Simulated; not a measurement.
# ZnO (P6_3mc): the host for defect calculations

Aim: the runs on the perfect crystal ZnO (P6_3mc) that a defect calculation needs first.

Main program and level: unnamed code; plane-wave PAW DFT, r2SCAN; single point of the host's primitive cell on a dense mesh; PAW set soft_1, in the first sound run; inputs show where later runs differ.

### Step 1. The starting structure

It takes space group P6_3mc (No. 186, hexagonal). The conventional cell has a = 3.186 Å, b = 3.186 Å, c = 5.134 Å, α = 90.00°, β = 90.00°, γ = 120.00°. Zn has 4 O at 1.94 to 1.95 Å nearest. Nearest to O lie 4 Zn at 1.94 to 1.95 Å. Farther neighbours and most contacts between anions are not listed.

### Step 2. Primitive cell on a dense mesh

A dense mesh gives the host's converged energy, against which the supercell's sampling is tested.

dense/input.yaml reads:

```yaml
crystal:
  lattice:
    - [3.1863720612, 0.0, 0.0]
    - [-1.5931860306, 2.7594791509, 0.0]
    - [0.0, 0.0, 5.1340253731]
  atoms:
    - { symbol: Zn, position: [0.6666666667, 0.3333333333, 0.5004175159] }
    - { symbol: Zn, position: [0.3333333333, 0.6666666667, 0.0004175159] }
    - { symbol: O, position: [0.6666666667, 0.3333333333, 0.8798924841] }
    - { symbol: O, position: [0.3333333333, 0.6666666667, 0.3798924841] }
basis:
  ecutwfc: 500
  xc_grid: 2
hamiltonian:
  xc: r2scan
  pseudopotentials: { kind: paw, paw: { folder: soft_1 } }
kpoints:
  mp_grid: { grid: [10, 10, 6] }
scf:
  occupations: { method: fermi_dirac, width: 0.01 }
  max_iter: 80
```

On the command line:

```
> dft run input.yaml --threads 8 --pin off --max-ram 15073MiB --backend cpu --events-out ev --progress --plain --runs-dir out
```

Numbers of over 12 decimals in the logs are rounded to 6 here.

The program printed:

```text
Engine: dft, aarch64-unknown-linux-gnu
Pseudopotentials: kind: paw
Pseudopotential: Zn, paw, valence charge 12, recommended cutoff 500 eV (meta_gga), soft_1/Zn.paw
Pseudopotential: O, paw, valence charge 6, recommended cutoff 500 eV (meta_gga), soft_1/O.paw
Functional definition: r2SCAN
  parameter k0 = 0.174
  parameter k1 = 0.065
  parameter a1 = 4.9479
  exchange = r2scan_x(k0 = k0, k1 = k1, a1 = a1)
  correlation = r2scan_c
Crystal: 4 atoms, lattice volume = 45.142 Å³
Basis set: ecut = 500 eV, 1117 PW (Γ), exchange–correlation on 48×48×80 points (8 copies of the dense FFT grid, shifted against one another)
Bands: 22, of which v1, the nominal top of the filled ones, is band 18 counted from 1 (17 counted from 0)
Symmetry: 12 space group operations
Space group: P63mc (ITA 186), of the structure as read, at distance tolerance 3.6e-5 Å
k-points: 56 of 600 (time reversal used)
Non-local potential: Zn, projectors of the file, l = 0: 2, l = 1: 2, l = 2: 3, l = 3: 1
Non-local potential: O, projectors of the file, l = 0: 2, l = 1: 2, l = 2: 1
PAW form: soft (Blöchl's): semilocal exchange-correlation on the pseudo side does not see the compensation charge
PAW frozen core: Zn, regenerated for the run's functional (the file was generated under x = pbe(κ = 0.804, μ = 0.219515), c = pbe(β = 0.066725))
PAW frozen core: O, regenerated for the run's functional (the file was generated under x = pbe(κ = 0.804, μ = 0.219515), c = pbe(β = 0.066725))
PAW one-centre angular grid: Zn, 590 points (default); XC on 160 Gauss nodes
PAW one-centre angular grid: O, 302 points (default); XC on 160 Gauss nodes
Initial density: superposition of atomic densities (chi_scale 0.1, normalization cell, long waves kept (reshape's long-wave potential 0.00 eV rms))
Initial wavefunctions: pseudopotential atomic-orbital guess
Functional: x = r2scan, c = r2scan; τ floored in thin density (d = 2e-4 eV/Å³)
SCF iter   1: F=—  HF=-7790.787024 eV  |F-HF|=—  |Δ(HF+E_count)|=         —  Δρ=1.27e-1  dr2=3.83e0  dr2_τ=1.06e-1  ethr=3.10e-3  ⟨swp⟩=6.0  Hψ=6435  notcnv=0
preconditioner: auto → Resta (q_TF=auto, 2.627 Å⁻¹)  ε∞=5.7  [insulator: Δε(μ)=1.857 eV  Ē_g=15.220 eV  σ=0.010 eV  W_gap=1.00  n_scr=22 (ndim 8)  ℏωp=33.2 eV  f_vac=0.000  D(μ)=0.00/eV (n_scr^D=0)  ε∞_Penn≈5.7]
SCF iter   2: F=—  HF=-7789.839880 eV  |F-HF|=—  |Δ(HF+E_count)|=   9.47e-1  Δρ=3.11e-2  dr2=3.62e-1  dr2_τ=1.72e-2  ethr=3.10e-3  ⟨swp⟩=3.0  Hψ=2989  notcnv=0
SCF iter   3: F=—  HF=-7789.808505 eV  |F-HF|=—  |Δ(HF+E_count)|=   3.14e-2  Δρ=2.22e-2  dr2=1.74e-1  dr2_τ=3.96e-3  ethr=1.01e-3  ⟨swp⟩=2.0  Hψ=2781  notcnv=0
SCF iter   4: F=—  HF=-7789.807195 eV  |F-HF|=—  |Δ(HF+E_count)|=   1.31e-3  Δρ=8.38e-3  dr2=1.49e-2  dr2_τ=5.30e-4  ethr=4.84e-4  ⟨swp⟩=2.7  Hψ=2413  notcnv=0
SCF iter   5: F=—  HF=-7789.818261 eV  |F-HF|=—  |Δ(HF+E_count)|=   1.11e-2  Δρ=2.59e-3  dr2=2.32e-3  dr2_τ=3.14e-5  ethr=4.15e-5  ⟨swp⟩=2.9  Hψ=2936  notcnv=0
SCF iter   6: F=—  HF=-7789.817944 eV  |F-HF|=—  |Δ(HF+E_count)|=   3.17e-4  Δρ=1.21e-3  dr2=4.11e-4  dr2_τ=5.07e-5  ethr=6.44e-6  ⟨swp⟩=2.0  Hψ=2434  notcnv=0
SCF iter   7: F=—  HF=-7789.817851 eV  |F-HF|=—  |Δ(HF+E_count)|=   9.30e-5  Δρ=2.57e-4  dr2=2.03e-5  dr2_τ=5.58e-7  ethr=1.14e-6  ⟨swp⟩=2.7  Hψ=2268  notcnv=0
SCF iter   8: F=—  HF=-7789.817858 eV  |F-HF|=—  |Δ(HF+E_count)|=   6.74e-6  Δρ=4.84e-5  dr2=1.03e-6  dr2_τ=3.17e-8  ethr=5.63e-8  ⟨swp⟩=2.0  Hψ=2226  notcnv=0
SCF iter   9: F=-7789.817858 eV  HF=-7789.817858 eV  |F-HF|=1.55e-8  |Δ(HF+E_count)|=   2.13e-9  Δρ=1.33e-5  dr2=4.33e-8  dr2_τ=7.92e-10  ethr=2.78e-10  ⟨swp⟩=1.2  Hψ=3605  notcnv=0
SCF 1 converged in 9 iterations: F = -7789.817858 eV  dr2 = 4.33e-8
  greatest PAW one-centre occupation: 0.987 electrons in one spin orbital (limit 2), on the Zn atom at site 1 (counted from 0), in its partial waves of l = 2
SCF converged after 9 iterations
Free energy (F): -7789.817858 eV
Harris-Foulkes:  -7789.817858 eV  (|F-HF|=1.55e-8)
Internal energy: -7789.817858 eV  (E = F + TS)
E sigma→0 (E₀):  -7789.817858 eV
Fermi energy:    8.277929 eV
--- Per-component energies (eV) ---
  E_band       = 67.312551
  E_kinetic    = 633.178379
  E_local      = -4377.954035  (includes V_loc(G=0)·N_el)
  E_nonlocal   = 1768.174240
  E_hartree    = 1651.600601
  E_xc         = -281.236116
  E_vxc        = -306.068051  (∫ρ·V_xc dr)
  E_paw        = -4167.611030  (= ΣΔE_a)
  E_vpaw       = -971.197779  (= ΣTr[D̂ρ^β])
  E_aug_tail   = 0.000677  (compensation charges beyond the density's cutoff)
  E_vtau       = 17.965788  (kinetic-family band-sum trace: ∫τ·v_τ [+ j·A + Jᵃ·Aᵃ] dr)
  E_ewald      = -3015.541458
  E_core_change = -0.429116  (= ΣΔE_core)
  E_smearing   = -0.000000  (= −TS)
  E_closure    = 0.000000  (closes the sum)
  Σ components = -7789.817858   (vs F -7789.817858, Δ=0.00e0)
```

The job ended after 1.7 s (8 threads of Arm Neoverse V2, shared host; peak memory 0.45 GiB).

Reading the cycles: dr2 is the Hartree energy of the density residual (eV), the measure of convergence; HF is the Harris–Foulkes estimate of the energy, which meets the free energy F at convergence.

### Step 3. Self-consistent run

This step: plane-wave PAW DFT, r2SCAN; single point of the defect-free supercell, a test of its k-points; PAW set soft_1.

System of this step: ZnO (P6_3mc). The cell holds 72 atoms: 36 Zn and 36 O. Its edges and angles: a = 9.559 Å, b = 9.559 Å, c = 10.268 Å, α = 90.0°, β = 90.0°, γ = 120.0°.

pristine.sampling/input.yaml reads:

```yaml
crystal:
  lattice:
    - [9.5591161837, 0.0, 0.0]
    - [-4.7795580919, 8.2784374528, 0.0]
    - [0.0, 0.0, 10.2680507461]
  atoms:
    - { symbol: Zn, position: [0.2222222222, 0.1111111111, 0.250208758] }
    - { symbol: Zn, position: [0.1111111111, 0.2222222222, 0.000208758] }
    - { symbol: O, position: [0.2222222222, 0.1111111111, 0.439946242] }
    - { symbol: O, position: [0.1111111111, 0.2222222222, 0.189946242] }
    - { symbol: Zn, position: [0.2222222222, 0.1111111111, 0.750208758] }
    - { symbol: Zn, position: [0.1111111111, 0.2222222222, 0.500208758] }
    - { symbol: O, position: [0.2222222222, 0.1111111111, 0.939946242] }
    - { symbol: O, position: [0.1111111111, 0.2222222222, 0.689946242] }
    - { symbol: Zn, position: [0.2222222222, 0.4444444444, 0.250208758] }
    - { symbol: Zn, position: [0.1111111111, 0.5555555556, 0.000208758] }
    - { symbol: O, position: [0.2222222222, 0.4444444444, 0.439946242] }
    - { symbol: O, position: [0.1111111111, 0.5555555556, 0.189946242] }
    - { symbol: Zn, position: [0.2222222222, 0.4444444444, 0.750208758] }
    - { symbol: Zn, position: [0.1111111111, 0.5555555556, 0.500208758] }
    - { symbol: O, position: [0.2222222222, 0.4444444444, 0.939946242] }
    - { symbol: O, position: [0.1111111111, 0.5555555556, 0.689946242] }
    - { symbol: Zn, position: [0.2222222222, 0.7777777778, 0.250208758] }
    - { symbol: Zn, position: [0.1111111111, 0.8888888889, 0.000208758] }
    - { symbol: O, position: [0.2222222222, 0.7777777778, 0.439946242] }
    - { symbol: O, position: [0.1111111111, 0.8888888889, 0.189946242] }
    - { symbol: Zn, position: [0.2222222222, 0.7777777778, 0.750208758] }
    - { symbol: Zn, position: [0.1111111111, 0.8888888889, 0.500208758] }
    - { symbol: O, position: [0.2222222222, 0.7777777778, 0.939946242] }
    - { symbol: O, position: [0.1111111111, 0.8888888889, 0.689946242] }
    - { symbol: Zn, position: [0.5555555556, 0.1111111111, 0.250208758] }
    - { symbol: Zn, position: [0.4444444444, 0.2222222222, 0.000208758] }
    - { symbol: O, position: [0.5555555556, 0.1111111111, 0.439946242] }
    - { symbol: O, position: [0.4444444444, 0.2222222222, 0.189946242] }
    - { symbol: Zn, position: [0.5555555556, 0.1111111111, 0.750208758] }
    - { symbol: Zn, position: [0.4444444444, 0.2222222222, 0.500208758] }
    - { symbol: O, position: [0.5555555556, 0.1111111111, 0.939946242] }
    - { symbol: O, position: [0.4444444444, 0.2222222222, 0.689946242] }
    - { symbol: Zn, position: [0.5555555556, 0.4444444444, 0.250208758] }
    - { symbol: Zn, position: [0.4444444444, 0.5555555556, 0.000208758] }
    - { symbol: O, position: [0.5555555556, 0.4444444444, 0.439946242] }
    - { symbol: O, position: [0.4444444444, 0.5555555556, 0.189946242] }
    - { symbol: Zn, position: [0.5555555556, 0.4444444444, 0.750208758] }
    - { symbol: Zn, position: [0.4444444444, 0.5555555556, 0.500208758] }
    - { symbol: O, position: [0.5555555556, 0.4444444444, 0.939946242] }
    - { symbol: O, position: [0.4444444444, 0.5555555556, 0.689946242] }
    - { symbol: Zn, position: [0.5555555556, 0.7777777778, 0.250208758] }
    - { symbol: Zn, position: [0.4444444444, 0.8888888889, 0.000208758] }
    - { symbol: O, position: [0.5555555556, 0.7777777778, 0.439946242] }
    - { symbol: O, position: [0.4444444444, 0.8888888889, 0.189946242] }
    - { symbol: Zn, position: [0.5555555556, 0.7777777778, 0.750208758] }
    - { symbol: Zn, position: [0.4444444444, 0.8888888889, 0.500208758] }
    - { symbol: O, position: [0.5555555556, 0.7777777778, 0.939946242] }
    - { symbol: O, position: [0.4444444444, 0.8888888889, 0.689946242] }
    - { symbol: Zn, position: [0.8888888889, 0.1111111111, 0.250208758] }
    - { symbol: Zn, position: [0.7777777778, 0.2222222222, 0.000208758] }
    - { symbol: O, position: [0.8888888889, 0.1111111111, 0.439946242] }
    - { symbol: O, position: [0.7777777778, 0.2222222222, 0.189946242] }
    - { symbol: Zn, position: [0.8888888889, 0.1111111111, 0.750208758] }
    - { symbol: Zn, position: [0.7777777778, 0.2222222222, 0.500208758] }
    - { symbol: O, position: [0.8888888889, 0.1111111111, 0.939946242] }
    - { symbol: O, position: [0.7777777778, 0.2222222222, 0.689946242] }
    - { symbol: Zn, position: [0.8888888889, 0.4444444444, 0.250208758] }
    - { symbol: Zn, position: [0.7777777778, 0.5555555556, 0.000208758] }
    - { symbol: O, position: [0.8888888889, 0.4444444444, 0.439946242] }
    - { symbol: O, position: [0.7777777778, 0.5555555556, 0.189946242] }
    - { symbol: Zn, position: [0.8888888889, 0.4444444444, 0.750208758] }
    - { symbol: Zn, position: [0.7777777778, 0.5555555556, 0.500208758] }
    - { symbol: O, position: [0.8888888889, 0.4444444444, 0.939946242] }
    - { symbol: O, position: [0.7777777778, 0.5555555556, 0.689946242] }
    - { symbol: Zn, position: [0.8888888889, 0.7777777778, 0.250208758] }
    - { symbol: Zn, position: [0.7777777778, 0.8888888889, 0.000208758] }
    - { symbol: O, position: [0.8888888889, 0.7777777778, 0.439946242] }
    - { symbol: O, position: [0.7777777778, 0.8888888889, 0.189946242] }
    - { symbol: Zn, position: [0.8888888889, 0.7777777778, 0.750208758] }
    - { symbol: Zn, position: [0.7777777778, 0.8888888889, 0.500208758] }
    - { symbol: O, position: [0.8888888889, 0.7777777778, 0.939946242] }
    - { symbol: O, position: [0.7777777778, 0.8888888889, 0.689946242] }
basis:
  ecutwfc: 500
  xc_grid: 2
hamiltonian:
  xc: r2scan
  pseudopotentials: { kind: paw, paw: { folder: soft_1 } }
kpoints:
  mp_grid: { grid: [1, 1, 1], shift: [0.25, 0.25, 0.25] }
scf:
  occupations: { method: fermi_dirac, width: 0.01 }
  max_iter: 80
```

The program printed:

```text
[...]
Crystal: 72 atoms, lattice volume = 812.558 Å³
Basis set: ecut = 500 eV, 20719 PW (Γ), exchange–correlation on 144×144×150 points (8 copies of the dense FFT grid, shifted against one another)
Bands: 396, of which v1, the nominal top of the filled ones, is band 324 counted from 1 (323 counted from 0)
Symmetry: 36 space group operations
k-points: 1
[...]
SCF iter   1: F=—  HF=-140234.753847 eV  |F-HF|=—  |Δ(HF+E_count)|=         —  Δρ=1.27e-1  dr2=6.87e1  dr2_τ=1.86e0  ethr=3.10e-3  ⟨swp⟩=7.0  Hψ=1694  notcnv=0  defer=3
[...]
SCF iter   3: F=—  HF=-140217.121882 eV  |F-HF|=—  |Δ(HF+E_count)|=   6.28e-1  Δρ=2.20e-2  dr2=3.11e0  dr2_τ=6.94e-2  ethr=1.01e-3  ⟨swp⟩=2.0  Hψ=724  notcnv=0  defer=45
automatic band count: iteration 3 solves 375 bands in place of 396: the levels show a gap, and the empty bands left out lie too high to hold charge; the band table lists the bands solved (type scf.n_extra_bands for more)
SCF iter   4: F=—  HF=-140217.112349 eV  |F-HF|=—  |Δ(HF+E_count)|=   9.53e-3  Δρ=8.42e-3  dr2=2.66e-1  dr2_τ=1.03e-2  ethr=4.79e-4  ⟨swp⟩=2.0  Hψ=624  notcnv=0  defer=45
[...]
SCF iter   9: F=-140217.304164 eV  HF=-140217.304164 eV  |F-HF|=1.26e-8  |Δ(HF+E_count)|=   3.39e-6  Δρ=8.12e-6  dr2=3.80e-7  dr2_τ=2.03e-8  ethr=1.25e-10  ⟨swp⟩=2.0  Hψ=1272  notcnv=0
SCF 1 converged in 9 iterations: F = -140217.304164 eV  dr2 = 3.80e-7
[...]
SCF converged after 9 iterations
Free energy (F): -140217.304164 eV
[...]
Internal energy: -140217.304164 eV  (E = F + TS)
E sigma→0 (E₀):  -140217.304164 eV
Fermi energy:    8.849085 eV
[...]
```

Wall time 13 s (8 threads); peak memory 2.4 GiB; 95 s of CPU time.

This step gave:

```
energy over dense mesh : -0.008093 eV/atom
```

(Part 1 of 3 ends here.)

[Logs are printed without paths, hosts, clocks, repeated set-up lines and the standing remarks that a program may print on its own settings, such as how far it seeks lower states.]

[Hosts, paths, dates, database ids (printed as entryN), source tags and the programs' standing remarks are cut or masked in the printed files.]

[Runs of the host that timed out are not shown.]

[For some hosts the program warned that the k-mesh of the response run may be too coarse for force constants and the static dielectric constant; such warnings are not always shown.]

[The program warned that the k-mesh of a response run behind this text may be too coarse: force constants, and the static dielectric constant and all else formed from them, are not shown converged.]
